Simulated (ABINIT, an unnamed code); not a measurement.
# Excitons of LiH (Fm-3m): kernels and approximations, part 2 of 3

Aim: follow the lowest exciton of LiH (Fm-3m) as the mesh is refined.

ABINIT 10.8.3.22 (patched build) and the unnamed code; PBE and many-body steps on it, plane waves. Known limits of the many-body steps: not at the basis limit; bindings not settled in the k mesh.

So far. Step 5 (Excitons): The lowest state lies at 4.190 eV, 0.645 eV under the direct gap. Step 6 (Triplet (no exchange term)): The lowest triplet lies at 4.177 eV; without spin-orbit coupling triplets are dark, so no spectrum is read.

The database entry behind the starting cell differs from later determinations by our own check (the deuteride, about 0.2 % short), so it need not match the best structure at ambient conditions.

## Step 7: Beyond Tamm-Dancoff

Level of this step: Bethe-Salpeter equation on PBE with a scissors shift, plane waves, norm-conserving pseudopotentials (ABINIT).

The input, run.abi:

```
acell 3*1.0 Angstrom
rprim 
  0.000000000000 2.036750000000 2.036750000000
  2.036750000000 -0.000000000000 2.036750000000
  2.036750000000 2.036750000000 -0.000000000000
ntypat 2
znucl 3 1
natom 2
typat 1 2
xred 
  0.000000000000 0.000000000000 0.000000000000
  0.500000000000 0.500000000000 0.500000000000
pp_dirpath "pseudos"
pseudos "Li.upf, H.upf"
ecut 33
ngkpt 6 6 6
nshiftk 1
shiftk 0 0 0
kptopt 1
chksymbreak 0
istwfk *1
occopt 1
irdwfk 1
optdriver 99
bs_calctype 1
mbpt_sciss 1.813 eV
bs_loband 1
nband 4
bs_exchange_term 1
bs_coulomb_term 11
bs_coupling 1
bs_algorithm 1
bs_freq_mesh 0 9 0.05 eV
zcut 0.15 eV
ecuteps 4
ecutwfn 16.5
inclvkb 2
irdscr 1
indata_prefix "in"
outdata_prefix "out"
tmpdata_prefix "tmp"
```

Started as:

```sh
abinit run.abi > log
```

Numbers of over 12 decimals in the logs are rounded to 6 here.

What it wrote:

```text
.Version 10.8.3.22 of ABINIT. v10.8.2 released Aug 2026.

 Symmetries : space group Fm -3 m (#225); Bravais cF (face-center cubic)
[... echo of the input left out ...]
== DATASET  1 ==================================================================
-   mpi_nproc: 1, omp_nthreads: -1 (-1 if OMP is not activated)

--- !DatasetInfo
iteration_state: {dtset: 1, }
dimensions: {natom: 2, nkpt: 16, mband: 4, nsppol: 1, nspinor: 1, nspden: 1, mpw: 375, }
cutoff_energies: {ecut:  16.5, pawecutdg:  -1.0, }
electrons: {nelect:   4.00000000E+00, charge:   0.00000000E+00, occopt:   1.00000000E+00, tsmear:   1.00000000E-02, }

 Exciton: Calculation of dielectric properties by solving the Bethe-Salpeter equation
 in frequency domain and reciprocal space on a transitions basis set.
 Based on a program developed by L. Reining, V. Olevano, F. Sottile,
 S. Albrecht, and G. Onida. Incorporated in ABINIT by M. Giantomassi.

.Using double precision arithmetic ; gwpc =  8

[... cell and pseudopotentials left out ...]
--------------------------------------------------------------------------------

 ==== K-mesh for the wavefunctions ====
 Number of points in the irreducible wedge :    16
[... list of points left out ...]
 Together with 48 symmetry operations and time-reversal symmetry
 yields   216 points in the full Brillouin Zone.

 ==== Q-mesh for the screening function ====
 Number of points in the irreducible wedge :    16
[... list of points left out ...]
 Together with 48 symmetry operations and time-reversal symmetry
 yields   216 points in the full Brillouin Zone.

 vcoul_init : cutoff-mode = AUXILIARY_FUNCTION
 q-points for optical limit:   1
     1)      0.000010    0.000020    0.000030
 setmesh: FFT mesh size selected  =    15x   15x   15
[...]
q = (  0.707337  0.000000  0.000000) [r.l.u.]
 q = (  0.000000  0.707337  0.000000) [r.l.u.]
 q = (  0.000000  0.000000  0.707337) [r.l.u.]
 q = ( -0.000000  0.612571  0.612571) [r.l.u.]
 q = (  0.612571  0.000000  0.612571) [r.l.u.]
 q = (  0.612571  0.612571  0.000000) [r.l.u.]
 Number of electrons calculated from density =    3.9945; Expected =    4.0000
 average of density, n =  0.035029
 r_s =    1.8960
 omega_plasma =   18.0538 [eV]

. Writing resonant excitonic Hamiltonian on file out_BSR; file size=   0.01 [Gb].
. Writing coupling excitonic Hamiltonian on file out_BSC; file size=   0.01 [Gb].
. Direct diagonalization of the full excitonic Hamiltonian, Matrix size= 1728
. Using LAPACK sequential version to solve FHv = ev with H positive definite.
 First excitonic eigenvalue:    4.19 [eV].
 Last  excitonic eigenvalue:   62.89 [eV].

 GW  direct gap       4.84  0.00 [eV]
 EXC direct gap       4.19  0.00 [eV]
 EXC binding energy   0.65  0.00 [eV]

 Excitonic eigenvalues up to the GW energy gap [eV]
865 (  4.19  0.00)
866 (  4.19  0.00)
867 (  4.20  0.00)

 Macroscopic dielectric function:
 omega [eV] <KS_RPA_nlf>  <GW_RPA_nlf>  <BSE>
   0.0000   4.4424   0.0000   3.5546   0.0000   3.8216  -0.0000
   0.0500   4.4428   0.0023   3.5547   0.0008   3.8218   0.0012
   0.1000   4.4439   0.0047   3.5551   0.0016   3.8224   0.0023
[...]
0.4000   4.4674   0.0191   3.5631   0.0064   3.8341   0.0094
   0.4500   4.4741   0.0216   3.5653   0.0072   3.8374   0.0106

 Writing KS-RPA macroscopic dielectric function without local fields to file: out_RPA_NLF_MDF
 Writing GW-RPA macroscopic dielectric function without local fields to file: out_GW_NLF_MDF
 Writing EXC Macroscopic dielectric function to file: out_EXC_MDF

== END DATASET(S) ==============================================================
================================================================================

 -outvars: echo values of variables after computation  --------
           etotal      0.0000000000E+00
            nband           4
             nkpt          16
          spgroup         225
 [... the other variables as echoed above ...]

 Calculation completed.
```

Numbers from this step:

| Property | Result |
| --- | --- |
| direct gap of the transition levels | 4.835 eV |
| transitions in the window | 864 |
| lowest state | 4.19 eV |
| binding of the lowest state below the direct gap | 0.6450 eV |
| Coulomb term of one mesh cell | 0.6350 eV |

The binding is 1.0 times the screened Coulomb term of one mesh cell (0.63 eV), so it is not shown settled.

The lowest state lies at 4.190 eV, 0.645 eV under the direct gap.

The ε₂ has structure finer than the step of the table below, so its rows give means over 0.5 eV, whole bins alone (the curve runs from 0 to 9 eV). Peaks (eV: height): BSE 4.20: 7.14, 5.35: 11.0, 7.30: 11.9, 8.30: 7.81; no electron-hole interaction 4.85: 6.21, 6.00: 11.2, 7.95: 13.5; Kohn-Sham, no shift 3.00: 6.12, 4.15: 11.4, 6.10: 13.6, 7.30: 9.68, 8.05: 4.67, 8.65: 4.32.

Mean over the three Cartesian directions of q; broadening 0.15 eV; transition window only. Limits: finite bands, cutoff and mesh; exciton not shown settled in the k mesh. ε₂ against photon energy; means over each step:

```csv
photon energy (eV),BSE,no electron-hole interaction,"Kohn-Sham, no shift"
0.5,0.0119,0.00807,0.0244
1.0,0.0251,0.0168,0.0548
1.5,0.0418,0.0271,0.103
2.0,0.0654,0.0404,0.209
2.5,0.105,0.0592,0.694
3.0,0.187,0.0892,3.94
3.5,0.466,0.147,1.40
4.0,3.51,0.309,6.14
4.5,2.44,1.63,3.04
5.0,3.04,3.47,1.06
5.5,6.08,1.74,4.16
6.0,1.23,7.19,10.2
6.5,3.40,1.46,3.45
7.0,8.30,1.36,4.96
7.5,6.52,6.39,4.92
8.0,3.72,9.26,3.59
8.5,5.98,2.42,2.97
```

## Step 8: RPA with local fields (no direct term)

run.abi, as its differences from that of step 7:

```diff
@@ -29,6 +29,6 @@
 bs_exchange_term 1
-bs_coulomb_term 11
-bs_coupling 1
-bs_algorithm 1
-bs_freq_mesh 0 9 0.05 eV
+bs_coulomb_term 0
+bs_coupling 0
+bs_algorithm 2
+bs_freq_mesh 0 11 0.1 eV
 zcut 0.15 eV
@@ -38,2 +38,4 @@
 irdscr 1
+bs_haydock_niter 300
+bs_haydock_tol -0.02 0
 indata_prefix "in"
```

Started as:

```sh
abinit run.abi > log
```

What it wrote:

```text
.Version 10.8.3.22 of ABINIT. v10.8.2 released Aug 2026.

 Symmetries : space group Fm -3 m (#225); Bravais cF (face-center cubic)
[... echo of the input left out ...]
== DATASET  1 ==================================================================
-   mpi_nproc: 1, omp_nthreads: -1 (-1 if OMP is not activated)

--- !DatasetInfo
iteration_state: {dtset: 1, }
dimensions: {natom: 2, nkpt: 16, mband: 4, nsppol: 1, nspinor: 1, nspden: 1, mpw: 375, }
cutoff_energies: {ecut:  16.5, pawecutdg:  -1.0, }
[...]
0.1000   4.4439   0.0047   3.5551   0.0016   3.4384   0.0014
   0.2000   4.4486   0.0094   3.5567   0.0032   3.4398   0.0029
[...]
0.8000   4.5459   0.0410   3.5890   0.0131   3.4690   0.0119
   0.9000   4.5751   0.0473   3.5983   0.0149   3.4774   0.0135

== END DATASET(S) ==============================================================
================================================================================

 -outvars: echo values of variables after computation  --------
           etotal      0.0000000000E+00
            nband           4
             nkpt          16
          spgroup         225
 [... the other variables as echoed above ...]

 Calculation completed.
```

This step gave:

| Quantity | Value |
| --- | --- |
| direct gap of the transition levels | 4.835 eV |
| transitions in the window | 864 |

## Step 9: Dielectric constant by perturbation theory

This step: unnamed code; DFT, PBE, linear response to an electric field, plane waves, PAW.

The response to a uniform field gives ε∞, a yardstick for the screening that GW builds on its mesh.

The input, input.yaml:

```yaml
crystal:
  lattice:
    - [0.0, 2.03675, 2.03675]
    - [2.03675, 0.0, 2.03675]
    - [2.03675, 2.03675, 0.0]
  atoms:
    - { symbol: Li, position: [0.0, 0.0, 0.0] }
    - { symbol: H, position: [0.5, 0.5, 0.5] }
kpoints:
  mp_grid: { grid: [10, 10, 10] }
hamiltonian:
  xc: pbe
scf:
  occupations: { method: fixed }
dielectric: {}
```

Started as:

```sh
dft run input.yaml --threads 1 --pin off --max-ram 1382MiB --backend cpu --events-out ev --progress --plain --runs-dir out
```

What it wrote:

```text
Engine: dft, aarch64-unknown-linux-gnu
Pseudopotentials: kind: paw
Pseudopotential: Li, paw, valence charge 3, recommended cutoff 420 eV (normal), Li.paw
Pseudopotential: H, paw, valence charge 1, recommended cutoff 420 eV (normal), H.paw
Functional definition: PBE
  parameter kappa = 0.804
  parameter beta = 0.066725
  exchange = pbe_x(kappa = kappa, mu = beta*pi^2/3)
  correlation = pbe_c(beta = beta)
[...]
site 0:
         1.02451    0.00000   -0.00000
         0.00000    1.02451    0.00000
        -0.00000   -0.00000    1.02451
    site 1:
        -1.02451   -0.00000    0.00000
        -0.00000   -1.02451   -0.00000
         0.00000    0.00000   -1.02451
  Z* charge neutrality: 3.380e-4 e pre-enforcement
  solved inside a basis spanned on kpoints, on 10×10×10 k-points, its susceptibility summed on 14×14×14: ε∞ is read to err by 1.3e-2, Z* by 8.3e-3 e (field_mesh: kpoints solves on kpoints); Z* is corrected for what the basis lacks
[key lines of the parts left out:]
SCF converged after 6 iterations
Free energy (F): -221.387409 eV
Fermi energy:    0.484559 eV
```

The job ended after 5.7 s (1 thread; peak memory 0.31 GiB).

The field response gives a mean ε∞ of 4.30, which the model screening below takes as its input.

## Step 10: Model screening

This step: ABINIT 10.8.3.22 (patched build); Bethe-Salpeter equation on PBE with a scissors shift, plane waves, norm-conserving pseudopotentials.

run.abi, as its differences from that of step 8:

```diff
@@ -29,3 +29,3 @@
 bs_exchange_term 1
-bs_coulomb_term 0
+bs_coulomb_term 21
 bs_coupling 0
@@ -37,3 +37,4 @@
 inclvkb 2
-irdscr 1
+mdf_epsinf 4.3
+irdden 1
 bs_haydock_niter 300
```

Started as:

```sh
abinit run.abi > log
```

What it wrote:

```text
.Version 10.8.3.22 of ABINIT. v10.8.2 released Aug 2026.

 Symmetries : space group Fm -3 m (#225); Bravais cF (face-center cubic)
[... echo of the input left out ...]
== DATASET  1 ==================================================================
-   mpi_nproc: 1, omp_nthreads: -1 (-1 if OMP is not activated)

--- !DatasetInfo
iteration_state: {dtset: 1, }
dimensions: {natom: 2, nkpt: 16, mband: 4, nsppol: 1, nspinor: 1, nspden: 1, mpw: 375, }
cutoff_energies: {ecut:  16.5, pawecutdg:  -1.0, }
[...]
0.1000   4.4439   0.0047   3.5551   0.0016   3.8505   0.0023
   0.2000   4.4486   0.0094   3.5567   0.0032   3.8528   0.0046
[...]
0.8000   4.5459   0.0410   3.5890   0.0131   3.8994   0.0191
   0.9000   4.5751   0.0473   3.5983   0.0149   3.9129   0.0218

== END DATASET(S) ==============================================================
================================================================================

 -outvars: echo values of variables after computation  --------
           etotal      0.0000000000E+00
            nband           4
             nkpt          16
          spgroup         225
 [... the other variables as echoed above ...]

 Calculation completed.
```

This step gave:

| Property | Result |
| --- | --- |
| direct gap of the transition levels | 4.835 eV |
| transitions in the window | 864 |
| Coulomb term of one mesh cell | 0.6183 eV |

The ε₂ has structure finer than the step of the table below, so its rows give means over 0.25 eV, whole bins alone (the curve runs from 0 to 10.9 eV). Peaks (eV: height): BSE 4.200: 6.85, 5.400: 10.7, 7.300: 12.5, 8.400: 8.47, 9.200: 4.65, 9.800: 3.73; no electron-hole interaction 4.800: 5.94, 6.000: 11.2, 7.900: 13.4, 9.100: 9.79, 9.900: 4.54, 10.500: 4.12; Kohn-Sham, no shift 3.000: 6.12, 4.200: 10.9, 6.100: 13.6, 7.300: 9.68, 8.000: 4.57, 8.700: 3.97.

Mean over the three Cartesian directions of q; broadening 0.15 eV; transition window only. Limits: finite bands, cutoff and mesh; exciton not shown settled in the k mesh. Table of ε₂ by photon energy; means over each step:

```csv
photon energy (eV),BSE,no electron-hole interaction,"Kohn-Sham, no shift"
0.25,0.00573,0.004,0.0118
0.50,0.0116,0.00804,0.0243
0.75,0.0178,0.0123,0.0381
1.00,0.0246,0.0168,0.0544
1.25,0.0321,0.0217,0.0747
1.50,0.0407,0.0271,0.102
1.75,0.0509,0.0332,0.141
2.00,0.0634,0.0403,0.204
2.25,0.0792,0.0487,0.324
2.50,0.100,0.0589,0.627
2.75,0.130,0.0718,1.85
3.00,0.175,0.0886,4.90
3.25,0.252,0.112,2.55
3.50,0.408,0.145,1.26
3.75,0.835,0.199,1.83
4.00,2.77,0.298,6.00
4.25,5.40,0.526,8.06
4.50,2.19,1.35,2.52
4.75,1.31,4.40,1.16
5.00,2.30,3.39,1.01
5.25,7.44,1.35,1.45
5.50,6.70,1.54,3.78
5.75,2.03,4.40,7.54
6.00,1.15,8.98,10.7
6.25,1.19,3.43,8.74
6.50,2.27,1.33,2.96
6.75,6.04,0.999,2.24
7.00,7.83,1.27,4.73
7.25,11.0,2.83,8.29
7.50,6.93,7.01,4.37
7.75,2.63,9.50,2.51
8.00,2.87,10.5,4.07
8.25,6.75,3.73,2.88
8.50,7.30,2.17,2.87
8.75,3.13,3.76,3.14
9.00,2.69,7.84,1.95
9.25,4.27,5.72,1.84
9.50,2.72,2.51,1.68
9.75,3.08,3.73,2.27
10.00,2.34,3.39,1.99
10.25,1.48,2.52,1.21
10.50,1.29,3.49,0.968
10.75,1.90,1.99,0.755
```

## Step 11: Empty states on the mesh, 8×8×8 mesh, 16 bands

This step: DFT, PBE, plane waves, norm-conserving pseudopotentials.

The input, run.abi:

```
acell 3*1.0 Angstrom
rprim 
  0.000000000000 2.036750000000 2.036750000000
  2.036750000000 -0.000000000000 2.036750000000
  2.036750000000 2.036750000000 -0.000000000000
ntypat 2
znucl 3 1
natom 2
typat 1 2
xred 
  0.000000000000 0.000000000000 0.000000000000
  0.500000000000 0.500000000000 0.500000000000
pp_dirpath "pseudos"
pseudos "Li.upf, H.upf"
ecut 33
ngkpt 8 8 8
nshiftk 1
shiftk 0.11 0.21 0.31
kptopt 3
chksymbreak 0
iscf -2
irdden 1
istwfk *1
nband 16
nbdbuf 4
tolwfr 1e-09
nstep 60
prtvol 0
indata_prefix "in"
outdata_prefix "out"
tmpdata_prefix "tmp"
```

Started as:

```sh
abinit run.abi > log
```

What it wrote:

```text
.Version 10.8.3.22 of ABINIT. v10.8.2 released Aug 2026.

 Symmetries : space group Fm -3 m (#225); Bravais cF (face-center cubic)
[... echo of the input left out ...]
== DATASET  1 ==================================================================
-   mpi_nproc: 1, omp_nthreads: -1 (-1 if OMP is not activated)

--- !DatasetInfo
iteration_state: {dtset: 1, }
dimensions: {natom: 2, nkpt: 512, mband: 16, nsppol: 1, nspinor: 1, nspden: 1, mpw: 1043, }
cutoff_energies: {ecut:  33.0, pawecutdg:  -1.0, }
[...]
kpt#   1, nband= 16, wtk=  0.00195, kpt=  0.0138  0.0263  0.0388 (reduced coord)
  -1.64078   -0.20513    0.55074    0.61986    0.62205    0.62923    0.78278    0.80216
   0.80658    0.87327    0.98661    1.00958    1.01446    1.10192    1.12481    1.60595
 prteigrs : prtvol=0 or 1, do not print more k-points.

== END DATASET(S) ==============================================================
================================================================================

 -outvars: echo values of variables after computation  --------
            nband          16
             nkpt         512
          spgroup         225
 [... the other variables as echoed above ...]

 Calculation completed.
```

Numbers from this step:

```yaml
gap: 3.059 eV
k_of_the_valence_top: -0.4862, -0.4737, 0.0388
k_of_the_conduction_bottom: -0.4862, -0.4737, 0.0388
least_direct_gap: 3.059 eV
k_points_computed: 512
lowest_point_of_the_top_converged_band_above_the_valence_top: 26.74 eV
```

On this mesh the gap is 3.059 eV.

## Step 12: Denser, shifted k mesh (8×8×8)

This step: Bethe-Salpeter equation on PBE with a scissors shift, plane waves, norm-conserving pseudopotentials.

run.abi, as its differences from that of step 11:

```diff
@@ -20,10 +20,23 @@
 chksymbreak 0
-iscf -2
+istwfk *1
+occopt 1
+irdwfk 1
+optdriver 99
+bs_calctype 1
+mbpt_sciss 1.813 eV
+bs_loband 1
+nband 4
+bs_exchange_term 1
+bs_coulomb_term 21
+bs_coupling 0
+bs_algorithm 2
+bs_freq_mesh 0 11 0.1 eV
+zcut 0.15 eV
+ecuteps 3
+ecutwfn 16.5
+inclvkb 2
+mdf_epsinf 4.3
 irdden 1
-istwfk *1
-nband 16
-nbdbuf 4
-tolwfr 1e-09
-nstep 60
-prtvol 0
+bs_haydock_niter 300
+bs_haydock_tol -0.02 0
 indata_prefix "in"
```

Started as:

```sh
abinit run.abi > log
```

What it wrote:

```text
.Version 10.8.3.22 of ABINIT. v10.8.2 released Aug 2026.

 Symmetries : space group Fm -3 m (#225); Bravais cF (face-center cubic)
[... echo of the input left out ...]
== DATASET  1 ==================================================================
-   mpi_nproc: 1, omp_nthreads: -1 (-1 if OMP is not activated)

--- !DatasetInfo
iteration_state: {dtset: 1, }
dimensions: {natom: 2, nkpt: 512, mband: 4, nsppol: 1, nspinor: 1, nspden: 1, mpw: 375, }
cutoff_energies: {ecut:  16.5, pawecutdg:  -1.0, }
[...]
0.1000   4.2166   0.0037   3.4212   0.0014   3.9619   0.0025
   0.2000   4.2203   0.0075   3.4226   0.0028   3.9644   0.0050
[...]
0.8000   4.2973   0.0320   3.4506   0.0114   4.0153   0.0209
   0.9000   4.3201   0.0368   3.4586   0.0129   4.0301   0.0237

== END DATASET(S) ==============================================================
================================================================================

 -outvars: echo values of variables after computation  --------
           etotal      0.0000000000E+00
            nband           4
             nkpt         512
          spgroup         225
 [... the other variables as echoed above ...]

 Calculation completed.
```

This step gave:

```yaml
direct_gap_of_the_transition_levels: 4.872 eV
transitions_in_the_window: 2048
coulomb_term_of_one_mesh_cell: 0.4638 eV
```

## Step 13: Empty states on the mesh, 10×10×10 mesh, 16 bands

This step: DFT, PBE, plane waves, norm-conserving pseudopotentials.

The input, run.abi:

```
acell 3*1.0 Angstrom
rprim 
  0.000000000000 2.036750000000 2.036750000000
  2.036750000000 -0.000000000000 2.036750000000
  2.036750000000 2.036750000000 -0.000000000000
ntypat 2
znucl 3 1
natom 2
typat 1 2
xred 
  0.000000000000 0.000000000000 0.000000000000
  0.500000000000 0.500000000000 0.500000000000
pp_dirpath "pseudos"
pseudos "Li.upf, H.upf"
ecut 33
ngkpt 10 10 10
nshiftk 1
shiftk 0.11 0.21 0.31
kptopt 3
chksymbreak 0
iscf -2
irdden 1
istwfk *1
nband 16
nbdbuf 4
tolwfr 1e-09
nstep 60
prtvol 0
indata_prefix "in"
outdata_prefix "out"
tmpdata_prefix "tmp"
```

Started as:

```sh
abinit run.abi > log
```

What it wrote:

```text
.Version 10.8.3.22 of ABINIT. v10.8.2 released Aug 2026.

 Symmetries : space group Fm -3 m (#225); Bravais cF (face-center cubic)
[... echo of the input left out ...]
== DATASET  1 ==================================================================
-   mpi_nproc: 1, omp_nthreads: -1 (-1 if OMP is not activated)

--- !DatasetInfo
iteration_state: {dtset: 1, }
dimensions: {natom: 2, nkpt: 1000, mband: 16, nsppol: 1, nspinor: 1, nspden: 1, mpw: 1044, }
cutoff_energies: {ecut:  33.0, pawecutdg:  -1.0, }
[...]
kpt#   1, nband= 16, wtk=  0.00100, kpt=  0.0110  0.0210  0.0310 (reduced coord)
  -1.64078   -0.20539    0.55258    0.62233    0.62370    0.62840    0.78718    0.80065
   0.80353    0.86643    0.99456    1.01075    1.01396    1.09937    1.11551    1.60679
 prteigrs : prtvol=0 or 1, do not print more k-points.

== END DATASET(S) ==============================================================
================================================================================

 -outvars: echo values of variables after computation  --------
            nband          16
             nkpt        1000
          spgroup         225
 [... the other variables as echoed above ...]

 Calculation completed.
```

This step gave:

```yaml
gap: 3.046 eV
k_of_the_valence_top: -0.489, -0.479, 0.031
k_of_the_conduction_bottom: -0.489, -0.479, 0.031
least_direct_gap: 3.046 eV
k_points_computed: 1000
lowest_point_of_the_top_converged_band_above_the_valence_top: 26.54 eV
```

On this mesh the gap is 3.046 eV.

(Part 2 of 3 ends here.)

[Paths, hosts, dates, memory and timing lines, banners, echoed tables and standing remarks are left out of the program output.]

[Logs are printed without paths, hosts, clocks, repeated set-up lines and the standing remarks that a program may print on its own settings, such as how far it seeks lower states.]

[Runs of the session that timed out or met a known fault of the program may be left out.]

[Hosts, paths, dates, database ids (printed as entryN), source tags and the programs' standing remarks are cut or masked in the printed files.]

[G0W0 gaps are taken among the corrected bands and points alone; a level outside them can change the order at an edge.]

[Where the unnamed code stands beside ABINIT at settings called matched, ABINIT's density can come from a denser mesh and the files from another edition; pairs whose starting gaps differed by over 0.03 eV were left out, so agreement reads better than it is.]
